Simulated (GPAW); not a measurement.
# Cost against accuracy in the optics of CsPbI2Br

Settings are changed, step by step, from a base run on CsPbI2Br.

Calculated with GPAW 26.7.0; DFT, PBE, plane-wave PAW (GPAW data sets), scalar-relativistic, RPA, optical limit.

## (1) The structure

Symmetry: P4/mmm, No. 123, tetragonal system. The conventional cell has a = 6.375 Å, b = 6.375 Å, c = 5.962 Å, α = 90.00°, β = 90.00°, γ = 90.00°. Nearest to Pb lie 2 Br at 2.98 Å and 4 I at 3.19 Å. Nearest to Cs lie 8 I at 4.36 Å and 4 Br at 4.51 Å. Nearest to I lie 2 Pb at 3.19 Å and 4 Cs at 4.36 Å. Nearest to Br lie 2 Pb at 2.98 Å and 4 Cs at 4.51 Å. Farther neighbours and most contacts between anions are not listed.

## (2) Ground state

The self-consistent density comes first; it also tells whether there is a gap, which decides the occupations and the need for a Drude term.

This step: DFT, PBE, plane-wave PAW (GPAW data sets), scalar-relativistic, ground state (GPAW 26.7.0).

Input file gs.py:

```python
from ase import Atoms
from ase.dft.bandgap import bandgap
from gpaw import GPAW, PW, FermiDirac

atoms = Atoms(['Pb', 'Cs', 'I', 'I', 'Br'],
              cell=[[6.375296000000, 0.000000000000, 0.000000000000],
                    [0.000000000000, 6.375296000000, 0.000000000000],
                    [0.000000000000, 0.000000000000, 5.962220000000]],
              scaled_positions=[[0.000000000000, 0.000000000000, 0.000000000000],
                                [0.500000000000, 0.500000000000, 0.500000000000],
                                [0.500000000000, 0.000000000000, 0.000000000000],
                                [0.000000000000, 0.500000000000, 0.000000000000],
                                [0.000000000000, 0.000000000000, 0.500000000000]],
              pbc=[True, True, True])
atoms.calc = GPAW(mode=PW(450), xc='PBE', kpts={'size': (4, 4, 4), 'gamma': True},
                  occupations=FermiDirac(0.05), maxiter=150, txt='gs.txt')
print('energy (eV)', atoms.get_potential_energy())
print('Fermi level (eV)', atoms.calc.get_fermi_level())
print('valence electrons', atoms.calc.get_number_of_electrons())
print('gap (eV)', bandgap(atoms.calc, output=None)[0])
print('direct gap (eV)', bandgap(atoms.calc, direct=True, output=None)[0])
atoms.calc.write('gs.gpw')
```

Command:

```console
OMP_NUM_THREADS=1 python gs.py
```

Numbers of over 12 decimals in the logs are rounded to 6 here.

Log:

```text
__  _  _
 | _ |_)|_||  |
 |__||  | ||/\| - 26.7.0

Versions:
  Python: 3.12.14
  ASE:    3.29.0
  Numpy:  2.5.5
  Scipy:  1.18.1
  Libxc:  7.0.0

Input parameters:
  mode=PW(ecut=450.000000),
  kpts=MonkhorstPack(size=(4, 4, 4), gamma=True),
  maxiter=150,
  occupations=Occupations(name='fermi-dirac', width=0.05, fixmagmom=False),
  xc=XC(name='PBE')

Diagonalizing LCAO Hamiltonian
Converting LCAO to pw mode
[...]
|         14 |        -1.448 |     2.000 |
|         15 |        -1.448 |     2.000 |
[...]
|         24 |         7.632 |     0.000 |
|         25 |         7.632 |     0.000 |

Gap: 1.410 eV
Transition (v -> c):
  (s=0, k=17, n=21, [0.50, 0.50, 0.50]) -> (s=0, k=17, n=22, [0.50, 0.50, 0.50])
No difference between direct/indirect transitions

--- standard output ---
energy (eV) -14.751514
Fermi level (eV) 2.803740
valence electrons 44.0
gap (eV) 1.410480
direct gap (eV) 1.410480
[key lines of the parts left out:]
Converged in 9 steps
Free energy:     -14.751514
dipole moment: (-83.516571, -83.516571, -83.582208)  # |e|*Ang
```

Elapsed: 41 s, on 1 thread of AMD EPYC 7R43, shared host; peak memory 0.25 GiB.

Numbers from this step:

| Property | Result |
| --- | --- |
| energy | -14.75 eV |
| Fermi energy | 2.804 eV |
| gap on the k-mesh | 1.410 eV |
| direct gap on the mesh | 1.410 eV |
| electrons | 44 |

There is a gap, 1.41 eV on this mesh (points off the mesh can give less), so no carriers' term is needed.

## (3) Bands for the response

At the fixed density, many empty bands are solved on the mesh of the response, since the spectrum sums over them.

This step: DFT, PBE, plane-wave PAW (GPAW data sets), scalar-relativistic, bands at fixed density (GPAW 26.7.0).

Input file nscf.py:

```python
from ase.dft.bandgap import bandgap
from gpaw import GPAW, FermiDirac

calc = GPAW('gs.gpw').fixed_density(kpts={'size': (4, 4, 6), 'gamma': True}, nbands=104, convergence={'bands': 98},
                                    occupations=FermiDirac(0.001), txt='nscf.txt')
print('gap (eV)', bandgap(calc, output=None)[0])
print('direct gap (eV)', bandgap(calc, direct=True, output=None)[0])
print('top band over the Fermi level (eV)', min(calc.get_eigenvalues(kpt=k)[97] for k in range(len(calc.get_ibz_k_points()))) - calc.get_fermi_level())
calc.write('full.gpw', mode='all')
```

Command:

```console
OMP_NUM_THREADS=1 python nscf.py
```

Log:

```text
Diagonalizing LCAO Hamiltonian
Converting LCAO to pw mode
convergence criteria:
- Maximum integral of absolute [eigenst]ate change: 4e-08 eV^2 / valence electron
maximum number of iterations: 150

SCF iterations
|iter     |      energy | eigst |  dens |
|iter:   1||             | +3.67 |       |
|iter:   2||             | +2.44 |       |
|iter:   3||             | +1.57 |       |
[...]
|iter:  38||             | -7.29 |       |
|iter:  39||             | -7.40 |       |
|iter:  40||             | -7.55c|       |
SCF steps: 40
  __  _  _
 | _ |_)|_||  |
 |__||  | ||/\| - 26.7.0

Versions:
  Python: 3.12.14
  ASE:    3.29.0
  Numpy:  2.5.5
  Scipy:  1.18.1
  Libxc:  7.0.0

Input parameters:
  mode=PW(ecut=450.000000),
  convergence={'bands': 98},
  gpts=array([32, 32, 30]),
  kpts=MonkhorstPack(size=(4, 4, 6), gamma=True),
  maxiter=150,
  nbands=104,
  occupations=Occupations(name='fermi-dirac', width=0.001, fixmagmom=False),
  parallel={},
  xc=XC(name='PBE')

--- standard output ---
gap (eV) 1.410480
direct gap (eV) 1.410480
top band over the Fermi level (eV) 22.997790
```

The job ended after 12 min (1 thread; peak memory 0.47 GiB).

## (4) Dielectric function, RPA

Local fields let the induced charge screen the field inside the cell, which as a rule lowers ε, most along directions where the density is uneven.

This step: DFT, PBE, plane-wave PAW (GPAW data sets), scalar-relativistic, RPA, optical limit (GPAW 26.7.0).

Input file df.py:

```python
from gpaw.response.df import DielectricFunction

df = DielectricFunction('full.gpw', frequencies={'type': 'nonlinear', 'domega0': 0.03, 'omega2': 8},
                        ecut=30,
                        eta=0.1,
                        nbands=98,
                        txt='df.txt')
for direction in ['x', 'z']:
    df.get_dielectric_function(xc='RPA', direction=direction, filename=f'df_{direction}.csv')
```

Command:

```console
OMP_NUM_THREADS=1 python df.py
```

Log:

```text
Using integrator: PointIntegrator
NonLinearFrequencyDescriptor(from 0.000 to 46.201 eV, 455 points)
Nonperiodic BCs:  [False False False]
Using integrator: PointIntegrator
NonLinearFrequencyDescriptor(from 0.000 to 46.201 eV, 455 points)
Nonperiodic BCs:  [False False False]

Calculating chi0 body with:
    Ground state adapter containing:
    Number of spins: 1
    Number of kpoints: 96
    Number of irreducible kpoints: 24
    Number of completely occupied states: 22
    Number of partially occupied states: 22

    Linear response parametrization:
    q_c: [0.0, 0.0, 0.0]
[...]
Calculating chi0 optical extensions with:
    Ground state adapter containing:
    Number of spins: 1
    Number of kpoints: 96
    Number of irreducible kpoints: 24
    Number of completely occupied states: 22
    Number of partially occupied states: 22

    Linear response parametrization:
    Number of frequency points: 455
    Planewave cutoff: 30.0
    Number of bands: 98
    Number of planewaves: 85
    Broadening (eta): 0.1
Integrating chi0 head and wings.

Symmetries of q_c:
    Direct symmetries (Uq -> q): 16
    Indirect symmetries (TUq -> q): 0
In total 16 allowed symmetries.

24 groups of equivalent kpoints. 75.0% reduction.

Integral kind: spectral function wings
```

Wall time 69 s (1 thread); peak memory 0.47 GiB.

Read-outs, printed or worked out from the files:

| Item | Value |
| --- | --- |
| electronic dielectric constant ε∞, mean over x, y and z (by symmetry where fewer were run) | 6.334 |

The Im ε has structure finer than the step of the table below, so its rows give means over 0.5 eV, whole bins alone (the curve runs from 0 to 15.0 eV). Peaks (eV: height): E ∥ x 2.43: 12.7, 2.82: 13.6, 6.49: 3.35; E ∥ z 1.59: 1.84, 2.28: 4.87, 3.06: 6.44, 3.34: 6.45, 4.61: 3.13, 6.71: 3.39, 9.02: 2.29.

Sum at mesh points, not converged in k; values under the direct gap are tails of Lorentzian lines. Im ε against photon energy; means over each step:

```tsv
photon energy (eV)	E ∥ x	E ∥ z
0.5	0.111	0.0378
1.0	0.470	0.120
1.5	2.48	0.932
2.0	6.17	1.34
2.5	10.3	3.14
3.0	10.5	4.28
3.5	3.44	5.17
4.0	1.44	2.78
4.5	1.76	2.79
5.0	2.13	2.48
5.5	1.56	2.20
6.0	2.08	1.79
6.5	2.95	2.74
7.0	2.08	2.46
7.5	1.58	1.73
8.0	1.50	1.34
8.5	1.71	1.52
9.0	2.08	2.01
9.5	1.50	1.79
10.0	1.33	1.68
10.5	1.08	1.24
11.0	0.906	1.24
11.5	0.856	1.05
12.0	0.924	1.03
12.5	1.02	1.36
13.0	0.992	1.16
13.5	1.02	1.15
14.0	1.04	0.995
14.5	0.893	0.959
```

## (5) Scissors of 2 eV

The gap is opened by hand; the transitions move up and the static response falls.

df.py, as its differences from that of step 4:

```diff
@@ -6,4 +6,5 @@
                         nbands=98,
+                        eshift=2,
                         txt='df.txt')
-for direction in ['x', 'z']:
+for direction in ['x']:
     df.get_dielectric_function(xc='RPA', direction=direction, filename=f'df_{direction}.csv')
```

Command:

```console
OMP_NUM_THREADS=1 python df.py
```

Log:

```text
Using integrator: PointIntegrator
NonLinearFrequencyDescriptor(from 0.000 to 46.201 eV, 455 points)
Nonperiodic BCs:  [False False False]
Using integrator: PointIntegrator
NonLinearFrequencyDescriptor(from 0.000 to 46.201 eV, 455 points)
Nonperiodic BCs:  [False False False]

Calculating chi0 body with:
    Ground state adapter containing:
    Number of spins: 1
    Number of kpoints: 96
    Number of irreducible kpoints: 24
    Number of completely occupied states: 22
    Number of partially occupied states: 22

    Linear response parametrization:
    q_c: [0.0, 0.0, 0.0]
[...]
Calculating chi0 optical extensions with:
    Ground state adapter containing:
    Number of spins: 1
    Number of kpoints: 96
    Number of irreducible kpoints: 24
    Number of completely occupied states: 22
    Number of partially occupied states: 22

    Linear response parametrization:
    Number of frequency points: 455
    Planewave cutoff: 30.0
    Number of bands: 98
    Number of planewaves: 85
    Broadening (eta): 0.1
Integrating chi0 head and wings.

Symmetries of q_c:
    Direct symmetries (Uq -> q): 16
    Indirect symmetries (TUq -> q): 0
In total 16 allowed symmetries.

24 groups of equivalent kpoints. 75.0% reduction.

Integral kind: spectral function wings
```

The job ended after 59 s (1 thread; peak memory 0.47 GiB).

Numbers from this step:

* electronic dielectric constant ε∞ along x: 4.780

The Im ε has structure finer than the step of the table below, so its rows give means over 0.5 eV, whole bins alone (the curve runs from 0 to 15.0 eV). Peaks (eV: height): base run 2.43: 12.7, 2.82: 13.6, 6.49: 3.35; scissors of 2 eV 4.42: 12.5, 4.84: 13.5, 8.45: 3.38.

The runs together. Table of Im ε by photon energy; means over each step:

```tsv
photon energy (eV)	base run	scissors of 2 eV
0.5	0.111	0.0146
1.0	0.470	0.0318
1.5	2.48	0.0551
2.0	6.17	0.0929
2.5	10.3	0.172
3.0	10.5	0.518
3.5	3.44	2.52
4.0	1.44	6.21
4.5	1.76	10.4
5.0	2.13	10.5
5.5	1.56	3.48
6.0	2.08	1.46
6.5	2.95	1.78
7.0	2.08	2.15
7.5	1.58	1.58
8.0	1.50	2.10
8.5	1.71	2.98
9.0	2.08	2.11
9.5	1.50	1.60
10.0	1.33	1.52
10.5	1.08	1.74
11.0	0.906	2.13
11.5	0.856	1.54
12.0	0.924	1.37
12.5	1.02	1.11
13.0	0.992	0.932
13.5	1.02	0.875
14.0	1.04	0.946
14.5	0.893	1.04
```

ε∞ along x goes from 7.14 to 4.78, at about the same cost with the bands' step included (this step alone took 59 s, against 69 s). The two runs hold different numbers of directions, so their times don't compare closely.

## (6) Bootstrap kernel with scissors of 2 eV

The bootstrap kernel takes its long-range strength from the dielectric function itself, with no typed parameter.

This step: DFT, PBE, plane-wave PAW (GPAW data sets), scalar-relativistic, linear-response TDDFT with the bootstrap kernel, optical limit (GPAW 26.7.0).

df.py, as its differences from that of step 5:

```diff
@@ -9,2 +9,2 @@
 for direction in ['x']:
-    df.get_dielectric_function(xc='RPA', direction=direction, filename=f'df_{direction}.csv')
+    df.get_dielectric_function(xc='Bootstrap', direction=direction, filename=f'df_{direction}.csv')
```

Command:

```console
OMP_NUM_THREADS=1 python df.py
```

Log:

```text
Using integrator: PointIntegrator
NonLinearFrequencyDescriptor(from 0.000 to 46.201 eV, 455 points)
Nonperiodic BCs:  [False False False]
Using integrator: PointIntegrator
NonLinearFrequencyDescriptor(from 0.000 to 46.201 eV, 455 points)
Nonperiodic BCs:  [False False False]

Calculating chi0 body with:
    Ground state adapter containing:
    Number of spins: 1
    Number of kpoints: 96
    Number of irreducible kpoints: 24
    Number of completely occupied states: 22
    Number of partially occupied states: 22

    Linear response parametrization:
    q_c: [0.0, 0.0, 0.0]
[...]
Calculating chi0 optical extensions with:
    Ground state adapter containing:
    Number of spins: 1
    Number of kpoints: 96
    Number of irreducible kpoints: 24
    Number of completely occupied states: 22
    Number of partially occupied states: 22

    Linear response parametrization:
    Number of frequency points: 455
    Planewave cutoff: 30.0
    Number of bands: 98
    Number of planewaves: 85
    Broadening (eta): 0.1
Integrating chi0 head and wings.

Symmetries of q_c:
    Direct symmetries (Uq -> q): 16
    Indirect symmetries (TUq -> q): 0
In total 16 allowed symmetries.

24 groups of equivalent kpoints. 75.0% reduction.

Integral kind: spectral function wings
```

Elapsed: 59 s, on 1 thread; peak memory 0.47 GiB.

Numbers from this step:

* electronic dielectric constant ε∞ along x: 5.527

The Im ε has structure finer than the step of the table below, so its rows give means over 0.5 eV, whole bins alone (the curve runs from 0 to 15.0 eV). Peaks (eV: height): base run 2.43: 12.7, 2.82: 13.6, 6.49: 3.35; bootstrap kernel with scissors of 2 eV 3.38: 6.92, 4.33: 16.1, 4.75: 12.4, 8.45: 3.38.

The runs together. Im ε against photon energy; means over each step:

```tsv
photon energy (eV)	base run	bootstrap kernel with scissors of 2 eV
0.5	0.111	0.0210
1.0	0.470	0.0461
1.5	2.48	0.0818
2.0	6.17	0.143
2.5	10.3	0.285
3.0	10.5	1.04
3.5	3.44	5.55
4.0	1.44	12.6
4.5	1.76	12.7
5.0	2.13	7.39
5.5	1.56	2.43
6.0	2.08	1.27
6.5	2.95	1.79
7.0	2.08	2.09
7.5	1.58	1.59
8.0	1.50	2.23
8.5	1.71	2.95
9.0	2.08	1.97
9.5	1.50	1.54
10.0	1.33	1.51
10.5	1.08	1.74
11.0	0.906	2.05
11.5	0.856	1.42
12.0	0.924	1.30
12.5	1.02	1.04
13.0	0.992	0.896
13.5	1.02	0.856
14.0	1.04	0.935
14.5	0.893	1.02
```

ε∞ along x goes from 7.14 to 5.53, at about the same cost with the bands' step included (this step alone took 59 s, against 69 s). Kernel and scissors change together here, so their effects are mixed. The two runs hold different numbers of directions, so their times don't compare closely.

## (7) Tetrahedron sum

Tetrahedron integration interpolates energies linearly between mesh points.

This step: DFT, PBE, plane-wave PAW (GPAW data sets), scalar-relativistic, RPA, optical limit (GPAW 26.7.0).

Input file df.py:

```python
from gpaw.response.df import DielectricFunction

df = DielectricFunction('full.gpw', frequencies={'type': 'nonlinear', 'domega0': 0.03, 'omega2': 8},
                        ecut=30,
                        eta=0.1,
                        nbands=98,
                        integrationmode='tetrahedron integration',
                        txt='df.txt')
for direction in ['x']:
    df.get_dielectric_function(xc='RPA', direction=direction, filename=f'df_{direction}.csv')
```

Command:

```console
OMP_NUM_THREADS=1 python df.py
```

Log:

```text
Using integrator: TetrahedronIntegrator
NonLinearFrequencyDescriptor(from 0.000 to 46.201 eV, 455 points)
Nonperiodic BCs:  [False False False]
Using integrator: TetrahedronIntegrator
NonLinearFrequencyDescriptor(from 0.000 to 46.201 eV, 455 points)
Nonperiodic BCs:  [False False False]

Calculating chi0 body with:
    Ground state adapter containing:
    Number of spins: 1
    Number of kpoints: 96
    Number of irreducible kpoints: 24
    Number of completely occupied states: 22
    Number of partially occupied states: 22

    Linear response parametrization:
[...]
24 groups of equivalent kpoints. 75.0% reduction.

Calculating chi0 optical extensions with:
    Ground state adapter containing:
    Number of spins: 1
    Number of kpoints: 96
    Number of irreducible kpoints: 24
    Number of completely occupied states: 22
    Number of partially occupied states: 22

    Linear response parametrization:
    Number of frequency points: 455
    Planewave cutoff: 30.0
    Number of bands: 98
    Number of planewaves: 85
    Broadening (eta): 0.1
Integrating chi0 head and wings.

Symmetries of q_c:
    Direct symmetries (Uq -> q): 16
    Indirect symmetries (TUq -> q): 0
In total 16 allowed symmetries.

24 groups of equivalent kpoints. 75.0% reduction.
```

Wall time 59 s (1 thread); peak memory 0.49 GiB.

This step gave:

| Property | Result |
| --- | --- |
| electronic dielectric constant ε∞ along x | 6.438 |

The tetrahedron sum gives smoother curves; where it departs from the point sum, at least one of the two isn't converged on this mesh.

(Part 1 of 2 ends here.)

[Machine, clock and banner lines and Python warnings are left out of the logs.]

[Logs are printed without paths, hosts, clocks, repeated set-up lines and the standing remarks that a program may print on its own settings, such as how far it seeks lower states.]

[Hosts, paths, dates, database ids (printed as entryN), source tags and the programs' standing remarks are cut or masked in the printed files.]
